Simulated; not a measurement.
# Angle-resolved view of bilayer NbS2Br2, part 2 of 3

Aim: the bands that angle-resolved photoemission would see on bilayer NbS2Br2, and the vacuum level.

DFT, LDA, plane-wave PAW, default files, scalar-relativistic (the session's first sound run).

So far, gap on the k-mesh (eV): step 2 (the crystal that the slab is cut from) 1.34.

## 4. Bands by layer (continued)

The DOS has structure finer than the step of the table below, so its rows give means over 1 eV, whole bins alone (the curve runs from -18.0 to 5.25 eV). Peaks (eV: height): total -14.6: 25.5, -2.1: 25.8, 2.8: 24.2, 3.1: 23.5; Br 4p -3.4: 11.9, -2.8: 9.59, -2.1: 18.0, 3.1: 2.97; S 3p -5.4: 8.57, -4.5: 11.4, -1.1: 6.77, 3.1: 6.06; Nb 4d -2.8: 3.16, -0.2: 7.29, 1.9: 10.8, 2.8: 15.2; S 3s -15.7: 11.7, -11.0: 12.8.

* holds the states left over by the projection beside any projected weight of its own. DOS against E, zero at the valence-band maximum; means over each step; 7 of 8 lines; values in states/eV/cell:

```tsv
E (eV)	total	Br 4p	S 3p	Nb 4d	S 3s	Nb 5p*	Nb 5s
-17	6.9e-4	0	4.6e-5	0	3.4e-4	4.2e-6	1.8e-4
-16	7.86	0.0303	0.899	0.401	5.20	0.102	0.783
-15	14.7	0.0926	0.249	0.631	0.656	0.0519	0.416
-14	1.47	0.00329	0.00839	0.0996	0.00279	0.00143	0.00107
-13	0	0	0	0	0	0	0
-12	0.352	0.00553	0.0424	0.0313	0.266	0.00176	4.0e-5
-11	7.65	0.0725	0.722	0.717	6.07	0.0333	6.5e-4
-10	4.3e-4	0	3.0e-5	4.3e-5	3.5e-4	0	0
-9	0	0	0	0	0	0	0
-8	0	0	0	0	0	0	0
-7	0.182	0.0324	0.108	0.0166	0.0103	0.00267	0.0100
-6	10.1	2.00	5.60	1.02	0.454	0.179	0.656
-5	14.5	3.80	7.68	1.84	0.590	0.299	0.190
-4	17.8	9.36	4.83	2.76	0.324	0.278	0.0962
-3	15.9	8.28	4.36	2.56	0.309	0.236	0.0947
-2	20.4	13.3	4.09	2.50	0.150	0.226	0.0448
-1	9.23	4.35	3.44	1.23	0.0383	0.119	0.0145
0	3.96	0.710	0.493	2.62	0.0122	0.113	0.00728
1	1.75	0.104	0.784	0.682	0.0368	0.0973	0.00369
2	14.9	1.52	4.46	7.61	0.150	0.743	0.0334
3	19.4	2.37	4.67	10.8	0.292	1.04	0.0732
4	7.03	0.537	2.71	2.44	0.615	0.627	0.0627
```

Sums over each group's atoms; a table of it gives point samples, which can step over narrow peaks. Table of DOS of the group by E, zero at the valence-band maximum; 7 of 14 lines; values in states/eV:

```tsv
E (eV)	other layers: Br 4p	other layers: S 3p	other layers: Nb 4d	layer 2: Br 4p	middle: S 3p	other layers: S 3s	layer 1: S 3p
-17	0	0	0	0	0	0	0
-16	0.0441	0.633	0.169	0.0105	0.327	3.50	0.137
-15	0.115	0.202	0.490	0.0313	0.125	0.692	0.0447
-14	0	0	0	0	0	0	0
-13	0	0	0	0	0	0	0
-12	0	0	0	0	0	0	0
-11	0.0777	0.619	1.32	0.0280	0.184	5.57	0.200
-10	0	0	0	0	0	0	0
-9	0	0	0	0	0	0	0
-8	0	0	0	0	0	0	0
-7	0	0	0	0	0	0	0
-6	1.73	2.51	0.960	0.455	1.65	0.144	0.577
-5	3.25	3.54	1.69	0.717	2.21	0.280	0.867
-4	7.88	1.77	2.78	2.33	0.884	0.109	0.322
-3	5.45	2.62	2.84	1.98	1.49	0.279	0.744
-2	11.8	2.16	2.84	4.41	0.852	0.0795	0.556
-1	4.20	2.60	1.71	0.902	1.18	0.0149	0.517
0	0.814	0.347	3.46	0.186	0.148	0.00700	0.0666
1	0.00150	0.00477	0.0158	5.6e-4	0.00136	1.0e-4	5.1e-4
2	1.36	2.28	8.81	0.490	0.965	0.0581	0.903
3	2.16	2.79	12.2	0.687	1.14	0.103	0.699
4	0.242	0.844	1.46	0.0784	0.242	0.211	0.224
5	0.0422	0.0481	0.0463	0.0158	0.0199	0.0452	0.0145
```

Simulated valence spectra by photon energy, shown to 13 eV, since a deeper line would dwarf them at some energies; the 100 % can be that line's tail at the edge; this run's widths, added to any smearing of the DOS itself: Gaussian 0.3 eV, Lorentzian 0.2 eV. The intensity by binding energy, zero at the valence-band maximum; values in % of the maximum within 13 eV:

```tsv
binding energy (eV)	21.2 eV	40.8 eV	1486.7 eV	5414.7 eV	5950 eV
-1.0	1.27	1.39	1.23	1.12	1.11
-0.5	2.79	3.07	2.56	2.12	2.10
0.0	19.4	21.8	16.4	11.7	11.4
0.5	16.3	18.0	14.4	11.3	11.2
1.0	38.0	40.4	38.1	35.3	35.1
1.5	67.5	69.6	67.1	65.3	65.2
2.0	98.6	98.9	98.5	98.3	98.3
2.5	72.5	74.4	72.8	71.6	71.6
3.0	64.3	69.6	64.8	61.8	61.8
3.5	75.2	78.8	76.2	74.8	74.9
4.0	68.9	71.1	70.9	70.2	70.2
4.5	61.2	72.6	61.2	54.8	54.7
5.0	40.0	50.7	43.4	39.0	39.0
5.5	34.3	51.2	39.7	35.7	35.9
6.0	24.9	32.2	28.3	26.4	26.6
6.5	8.79	10.6	10.6	10.0	10.1
7.0	1.84	2.34	2.22	2.19	2.21
7.5	1.01	1.34	1.30	1.35	1.37
8.0	0.695	0.993	1.01	1.11	1.13
8.5	0.521	0.843	0.899	1.05	1.07
9.0	0.410	0.818	0.922	1.13	1.16
9.5	0.334	0.956	1.13	1.44	1.48
10.0	-	1.54	1.86	2.40	2.48
10.5	-	6.06	7.65	9.78	10.1
11.0	-	50.1	54.9	67.5	69.1
11.5	-	17.2	24.9	32.5	33.4
12.0	-	2.29	3.34	4.69	4.86
12.5	-	1.12	1.90	3.09	3.24
```

Maxima picked by a test of local sharpness, so broad peaks and shoulders can be missing; peaks within 0.45 eV of a curve's cut are left out. Valence peaks, by row:

```tsv
photon energy (eV)	binding energy (eV)	height (% of the maximum within 13 eV)	main shell	its share (%)
21.2	3.574	76.13	Br 4p	74.79
21.2	2.074	100	Br 4p	80.51
21.2	0.2241	26.64	Nb 4d	64.98
40.8	15.77	45.09	S 3s	80.16
40.8	14.72	33.38	Br 4s	73.31
40.8	11.07	55.66	S 3s	83.87
40.8	5.424	52.02	S 3p	52.73
40.8	4.424	74.11	Br 4p	45.11
40.8	3.524	79.54	Br 4p	63.55
40.8	2.824	72.98	Br 4p	56.65
40.8	2.074	100	Br 4p	71.36
40.8	0.2241	30.01	Nb 4d	68.11
1487	15.77	58.46	S 3s	78.2
1487	14.72	143.6	Br 4s	94.55
1487	11.07	59.85	S 3s	90.35
1487	3.574	77.26	Br 4p	75.81
1487	2.074	100	Br 4p	82.84
1487	0.2241	22.37	Nb 4d	55.05
5415	15.77	81.36	S 3s	73.36
5415	14.72	312	Br 4s	97.53
5415	11.07	73.21	S 3s	94.5
5415	3.574	76.08	Br 4p	83.94
5415	2.074	100	Br 4p	90.33
5415	0.2241	15.84	Br 4p	56.31
5950	15.77	84.37	S 3s	72.68
5950	14.72	334.2	Br 4s	97.67
5950	11.07	75.01	S 3s	94.67
5950	3.574	76.12	Br 4p	84.14
5950	2.074	100	Br 4p	90.59
5950	0.2241	15.5	Br 4p	57.77
```

From the valence-band maximum. Planar mean, electrostatic potential against z:

```tsv
z (Å)	planar mean, electrostatic potential (eV)
0.0	5.61
0.5	5.61
1.0	5.61
1.5	5.61
2.0	5.61
2.5	5.61
3.0	5.61
3.5	5.61
4.0	5.61
4.5	5.61
5.0	5.60
5.5	5.60
6.0	5.57
6.5	5.45
7.0	4.84
7.5	2.24
8.0	-3.41
8.5	-7.71
9.0	-6.12
9.5	-6.25
10.0	-7.80
10.5	-6.14
11.0	-6.67
11.5	-7.71
12.0	-2.72
12.5	2.28
13.0	3.67
13.5	0.966
14.0	-5.12
14.5	-7.98
15.0	-5.76
15.5	-7.10
16.0	-7.64
16.5	-5.32
17.0	-7.18
17.5	-6.85
18.0	-0.900
18.5	3.54
19.0	5.18
19.5	5.52
20.0	5.59
20.5	5.60
21.0	5.60
21.5	5.61
22.0	5.61
22.5	5.61
23.0	5.61
23.5	5.61
24.0	5.61
24.5	5.61
25.0	5.61
25.5	5.61
```

The intensity has structure finer than the step of the table below, so its rows give means over 1 eV, whole bins alone (the curve runs from -18.0 to 1.45 eV). Peaks (eV: height): S K-beta -4.7: 100.0; S K-beta, E along x -4.8: 115, -1.2: 81.0; S K-beta, E along y -15.7: 16.8, -5.3: 95.6; S K-beta, E along z -5.4: 97.4; S L2,3 -15.8: 86.2, -11.1: 98.9.

Shapes are the site's partial DOS without matrix elements, which overweights lines from ligand s bands. The intensity by emission energy less the core level's binding energy, zero at the valence-band maximum; means over each step; 7 of 11 lines; values in % of the unpolarised maximum:

```tsv
emission energy less the core level's binding energy (eV)	S K-beta	S K-beta, E along x	S K-beta, E along y	S K-beta, E along z	S L2,3	Br K-beta valence	Br K-beta valence, E along x
-17	1.76	1.10	2.51	1.67	1.47	1.53	1.51
-16	8.73	4.94	13.1	8.19	55.5	1.91	1.85
-15	5.60	3.95	7.83	5.03	15.6	2.30	2.18
-14	1.71	1.37	2.15	1.60	0.622	2.56	2.48
-13	1.24	0.992	1.53	1.21	0.329	2.95	2.95
-12	3.39	2.16	4.73	3.28	9.76	3.66	3.74
-11	7.66	4.47	11.0	7.46	66.8	4.66	4.77
-10	2.73	2.15	3.33	2.70	2.28	6.00	6.12
-9	2.64	2.52	2.76	2.63	0.200	8.33	8.51
-8	4.71	4.56	4.87	4.69	0.111	12.7	13.1
-7	17.2	15.7	19.0	16.8	0.528	21.6	22.5
-6	70.7	66.7	73.8	71.6	5.66	37.8	38.0
-5	98.5	108	93.9	93.8	7.15	60.8	58.7
-4	75.4	75.3	66.7	84.0	4.04	84.8	85.0
-3	63.1	63.8	56.7	68.9	3.80	97.7	100
-2	60.0	71.1	49.3	59.7	1.89	94.6	93.7
-1	45.6	65.3	35.2	36.3	0.575	67.0	65.9
0	13.4	15.4	10.4	14.5	0.161	37.1	37.0
```

Sums over each group's atoms; left-over states aren't shared out by site. Site centres, by row:

```tsv
group	element	shell	occupied states	centre of occupied part (eV)	centre up to the window's top (eV)
layer 1	S	3s	1.758	-12.2	-10.89
layer 1	S	3p	4.062	-4.392	-2.288
layer 2	Br	4s	3.734	-14.39	-13.73
layer 2	Br	4p	10.53	-2.979	-2.421
layer 3	S	3s	1.762	-12.08	-10.83
layer 3	S	3p	4.055	-4.369	-2.28
middle	S	3s	3.516	-12.22	-10.91
middle	S	3p	8.164	-4.552	-2.43
other layers	Nb	5s	2.314	-10.62	-7.956
other layers	Nb	4d	16.42	-4.031	-0.1997
other layers	S	3s	7.047	-12.12	-10.86
other layers	S	3p	16.24	-4.379	-2.287
other layers	Br	4s	11.19	-14.4	-13.74
other layers	Br	4p	31.5	-3.053	-2.479
```

Shapes are the site's partial DOS without matrix elements, which overweights lines from ligand s bands. Emission peaks, by row:

```tsv
line	energy (eV)	height (%)
S K-beta	-15.77	11.24
S K-beta	-11.17	9.371
S K-beta	-4.774	100
S K-beta	-3.024	64.27
S K-beta	-1.874	60.29
S K-beta, E along x	-15.77	6.322
S K-beta, E along x	-4.824	115.1
S K-beta, E along x	-1.274	81.14
S K-beta, E along y	-15.77	16.88
S K-beta, E along y	-11.17	13.67
S K-beta, E along y	-5.374	95.63
S K-beta, E along y	-3.024	58.82
S K-beta, E along z	-15.77	10.53
S K-beta, E along z	-11.12	9.121
S K-beta, E along z	-5.424	97.49
S K-beta, E along z	-4.474	95.7
S K-beta, E along z	-1.974	61.62
S L2,3	-15.82	87.31
S L2,3	-11.12	100
S L2,3	-5.374	10.76
Br K-beta valence	-2.524	100
Br K-beta valence, E along x	-2.774	101.4
Br K-beta valence, E along y	-3.024	97.08
Br K-beta valence, E along z	-2.224	105.2
Br L3-N1	-14.77	100
Nb L-beta2	-14.87	17.59
Nb L-beta2	-11.12	16.53
Nb L-beta2	-3.174	100
```

Broadened DOS, unweighted empty DOS against E, zero at the valence-band maximum; read off at these points:

```tsv
E (eV)	broadened DOS, unweighted empty DOS (states/eV/cell)
-0.95	0
-0.75	0
-0.55	0
-0.35	0
-0.15	0
-0.05	0
0.05	0
0.25	2.9e-5
0.45	0.00110
0.55	0.00519
0.75	0.0722
0.95	0.542
1.15	2.28
1.35	5.76
1.55	10.0
1.75	13.8
1.95	15.8
2.15	15.9
2.35	16.4
2.55	18.4
2.75	20.5
2.85	20.9
2.95	20.8
3.15	19.1
3.25	17.8
3.45	14.9
3.65	11.6
3.85	7.84
4.05	5.23
4.25	4.40
4.45	4.05
4.65	3.27
```

Recipe: projected DOS times atomic cross section and asymmetry factor (unpolarised light, 54.7° from the beam), occupied states only, Fermi edge at 77 K, a Lorentzian width of 0.2 eV growing by 0 eV per eV of binding energy, and a resolution of 0.3 eV. Each atom is damped by exp[−depth/(λ cos θ)], θ = 75° from the normal, λ from the universal curve. Curves are cut 10 eV under the photon energy, above any shell that the free atom's threshold puts out of reach, or at the lower edge of the window: 10 eV at 21.2 eV, 18.1 eV at 40.8 eV, 18.1 eV at 1486.7 eV, 18.1 eV at 5414.7 eV and 18.1 eV at 5950 eV. A star in tables and legends marks shells that hold the states left over by the projection (1.0 % of the filled ones), a stand-in for orbitals that the files don't project on. Matrix elements of the solid and inelastic losses aren't modelled, nor non-dipole terms, which matter above 3 keV.

Share of each shell in the spectrum's area (%), by photon energy:

```tsv
shell	21.2 eV	40.8 eV	1486.7 eV	5414.7 eV	5950 eV
S 3s	0.0	14.7	16.4	16.9	16.9
S 3p	16.4	22.1	9.8	3.2	2.9
Br 4s	0.0	4.4	21.8	38.8	40.4
Br 4p	65.5	41.2	42.5	36.9	35.9
Nb 4d	18.1	17.4	9.0	3.2	2.9
```

Regions along c: top from 15.4 to 21.8 Å, middle from 10.5 to 15.3 Å.

The largest force component on a free atom is 0.091 eV/Å. The relaxation held a dispersion term that this run leaves out, so the two needn't agree; the term doesn't enter the levels.

## 5. With PBEsol

This step: DFT, PBEsol, plane-wave PAW, default files, scalar-relativistic.

The run is repeated with PBEsol on the same cell, to see how much the levels hang on the functional.

input.yaml reads:

```yaml
crystal:
  lattice:
    - [6.6243185221, 1.0e-10, 0.0]
    - [-3.271995555, 5.7598299429, 0.0]
    - [0.0, 0.0, 25.8150256442]
  atoms:
    - { symbol: S, position: [0.3159605163, 0.3159605163, 0.6902645785] }
    - { symbol: Br, position: [0.1849010291, 0.7785265763, 0.6702808682] }
    - { symbol: Br, position: [0.7785265763, 0.1849010291, 0.6702808682] }
    - { symbol: S, position: [0.5662955483, 0.5662955483, 0.6465234985] }
    - { symbol: Nb, position: [0.4217229987, 0.1696647815, 0.6133027879] }
    - { symbol: Nb, position: [0.1696647815, 0.4217229987, 0.6133027879] }
    - { symbol: S, position: [0.0254655816, 0.0254655816, 0.5790627168] }
    - { symbol: Br, position: [0.4072630861, 0.8161789873, 0.5572966476] }
    - { symbol: Br, position: [0.8161789873, 0.4072630861, 0.5572966476] }
    - { symbol: S, position: [0.2775752607, 0.2775752607, 0.5360739779] }
    - { symbol: S, position: [0.6463275316, 0.6463275316, 0.4639260221] }
    - { symbol: Br, position: [0.5166397062, 0.107723805, 0.4427033524] }
    - { symbol: Br, position: [0.107723805, 0.5166397062, 0.4427033524] }
    - { symbol: S, position: [0.8984372107, 0.8984372107, 0.4209372832] }
    - { symbol: Nb, position: [0.7542380108, 0.5021797936, 0.3866972121] }
    - { symbol: Nb, position: [0.5021797936, 0.7542380108, 0.3866972121] }
    - { symbol: S, position: [0.357607244, 0.357607244, 0.3534765015] }
    - { symbol: Br, position: [0.7390017632, 0.145376216, 0.3297191318] }
    - { symbol: Br, position: [0.145376216, 0.7390017632, 0.3297191318] }
    - { symbol: S, position: [0.607942276, 0.607942276, 0.3097354215] }
kpoints:
  mp_grid: { grid: [6, 6, 1] }
scf:
  occupations: { method: fermi_dirac, width: 0.02 }
  n_extra_bands: 26
hamiltonian:
  xc: pbesol
  pseudopotentials: { kind: paw }
output:
  forces: true
  write_potential: true
  volumetric_format: []
  eigenstates:
    kpoints:
      - [0.5, 0.0, 0.0]
      - [0.45, 0.0, 0.0]
      - [0.4, 0.0, 0.0]
      - [0.35, 0.0, 0.0]
      - [0.3, 0.0, 0.0]
      - [0.25, 0.0, 0.0]
      # [... 28 more points ...]
      - [0.0625, 0.0625, 0.0]
      - [0.03125, 0.03125, 0.0]
    e_range: [-8.0, 6.0]
    unfold:
      supercell_matrix: [[1, 0, 0], [0, 1, 0], [0, 0, 1]]
      layers:
        axis: 3
        edges: [0.154787, 0.403817, 0.405917, 0.594083, 0.596182, 0.845211]
```

Run with:

```console
$ dft run input.yaml --threads 4 --pin off --max-ram 14336MiB --backend cpu --events-out ev --progress --plain --runs-dir out
```

Elapsed: 90 s, on 4 threads of Arm Neoverse V2, shared host; peak memory 3.2 GiB; 5.9 min of CPU time.

This step gave:

```
free energy                                                         : -46970.4861 eV
Fermi energy                                                        : 0.9912 eV
gap on the k-mesh                                                   : 1.253 eV
ionisation potential, upper face                                    : 5.412 eV
upper vacuum level less the lowest empty level (Kohn–Sham affinity) : 4.159 eV
ionisation potential, lower face                                    : 5.412 eV
```

A(k,E), total over k along the path and E. Zero: valence-band maximum.

Ten even steps from '_' (0.4 eV⁻¹) to '@' (12.1 eV⁻¹), each cell a mean:
```
............................::::::::::::::..................
====------------------================--------::::::--------
******##%%%%%%%%%%####**++++++======++****####%%%%@@@@%%%%%%
**######%%%%@@@@@@@@@@@@%%%%##########**++++++**##%%%%@@@@@@
##****++++++++++++++++++****########********##**++======++++
============----------==------::::::--++++++++==++++====----
__________________________............______________________
____________________________________________________________
....................................................______..
............................................::::::::::::::..
================----====--------------------------==========
++++++++****##%%@@%%%%%%%%%%%%@@@@@@%%****++++++++++++**##%%
##%%%%%%@@@@@@@@@@@@@@@@@@@@%%******##%%%%########%%@@@@@@@@
****####**++++++++++++======++**********############**++++++
##**********++++++++**++++++++++==++++**##%%@@%%####****++++
@@@@%%**++++++++++++++******########****++++**####**++++++++
++****####****++++++++******################****######**++++
++++++++++**##%%%%%%%%%%####**************++++====++++**##%%
==========++++++++======++**************++++++++++++++++++++
++++++++====--------====----------------==++++++++++==------
....::::::----------::::::::::::::::::::........::::--------
____________________________________________________________
```
Columns: k along the path (Å⁻¹) from 0 to 2.04 (not evenly spaced); rows upwards: E (eV) from -7.06 to 4.50.

Peaks of A(k,E) at the labelled points: for each region the eleven nearest the zero at most, each over 6 % of that point's highest, and the highest may be left out; weight and spread sum the levels within three half widths or 0.3 eV, so near peaks share levels. Peaks of the spectral function, the first 40 of 132 rows:

```tsv
point	weight on	E (eV)	A (1/eV)	weight near the peak	rms spread of levels (eV)
S	total	-2.52	10.3	4	0.102
S	total	-2.2	10.5	6	0.163
S	total	-1.92	11.23	6	0.146
S	total	-1.58	8.891	4	0.18
S	total	-1.18	8.918	4	0.097
S	total	-0.18	4.901	2	0.065
S	total	-0.12	4.877	2	0.065
S	total	1.66	7.668	5	0.138
S	total	1.92	11.16	5	0.161
S	total	2.36	9.841	5	0.134
S	total	2.82	10.94	6	0.179
S	top	-2.52	2.939	1.15	0.103
S	top	-2.36	2.623	1.786	0.169
S	top	-2.2	3.246	1.862	0.164
S	top	-1.92	3.245	1.746	0.143
S	top	-1.58	2.599	1.063	0.169
S	top	-1.16	2.513	1.086	0.094
S	top	-0.18	1.672	0.689	0.065
S	top	-0.12	1.658	0.689	0.065
S	top	1.68	2.205	1.578	0.129
S	top	1.92	3.878	1.778	0.162
S	top	2.36	3.549	1.773	0.129
S	middle	-2.52	4.338	1.671	0.099
S	middle	-2.2	3.931	2.232	0.161
S	middle	-1.9	4.689	2.462	0.148
S	middle	-1.58	3.608	1.838	0.193
S	middle	-1.18	3.828	1.782	0.1
S	middle	-0.18	1.478	0.589	0.065
S	middle	-0.12	1.481	0.589	0.065
S	middle	1.64	3.178	1.739	0.144
S	middle	1.92	3.175	1.338	0.155
S	middle	2.38	2.578	1.371	0.14
S	middle	2.56	2.528	1.739	0.199
Γ	total	-2.84	11.38	5	0.107
Γ	total	-2.1	12.52	7	0.15
Γ	total	-1.8	11.96	7	0.181
Γ	total	-1.28	13.7	6	0.106
Γ	total	-0.28	5.525	2	0.05
Γ	total	1.62	4.967	2	0.09
Γ	total	1.96	8.605	4	0.144
```

From the valence-band maximum. Table of planar mean, electrostatic potential by z:

```tsv
z (Å)	planar mean, electrostatic potential (eV)
0.0	5.41
0.5	5.41
1.0	5.41
1.5	5.41
2.0	5.41
2.5	5.41
3.0	5.41
3.5	5.41
4.0	5.41
4.5	5.41
5.0	5.41
5.5	5.41
6.0	5.38
6.5	5.26
7.0	4.67
7.5	2.08
8.0	-3.53
8.5	-7.82
9.0	-6.24
9.5	-6.37
10.0	-7.91
10.5	-6.26
11.0	-6.77
11.5	-7.82
12.0	-2.85
12.5	2.12
13.0	3.50
13.5	0.814
14.0	-5.23
14.5	-8.09
15.0	-5.88
15.5	-7.22
16.0	-7.75
16.5	-5.44
17.0	-7.28
17.5	-6.95
18.0	-1.04
18.5	3.37
19.0	5.00
19.5	5.33
20.0	5.39
20.5	5.41
21.0	5.41
21.5	5.41
22.0	5.41
22.5	5.41
23.0	5.41
23.5	5.41
24.0	5.41
24.5	5.41
25.0	5.41
25.5	5.41
```

Levels are drawn here with a half width of 0.1 eV, so heights of A(k,E) don't compare between steps with other widths.

The two runs compared:

```tsv
quantity	this run	base run	difference
ionisation potential, upper face (eV)	5.4123	5.6058	-0.194
upper vacuum level less the lowest empty level (Kohn–Sham affinity) (eV)	4.1593	4.3842	-0.225
gap on the k-mesh (eV)	1.2530	1.2217	0.0314
```

The two runs differ clearly in the upper vacuum level less the lowest empty level (Kohn–Sham affinity): 4.16 eV against 4.38 eV.

(Part 2 of 3 ends here.)

[Logs are printed without paths, hosts, clocks, repeated set-up lines and the standing remarks that a program may print on its own settings, such as how far it seeks lower states.]

[Hosts, paths, dates, database ids (printed as entryN), source tags and the programs' standing remarks are cut or masked in the printed files.]

[Maps of the electrostatic potential energy from the program leave out the sawtooth potential of an applied field or a dipole correction, so their vacuum need not be flat; work functions include it.]
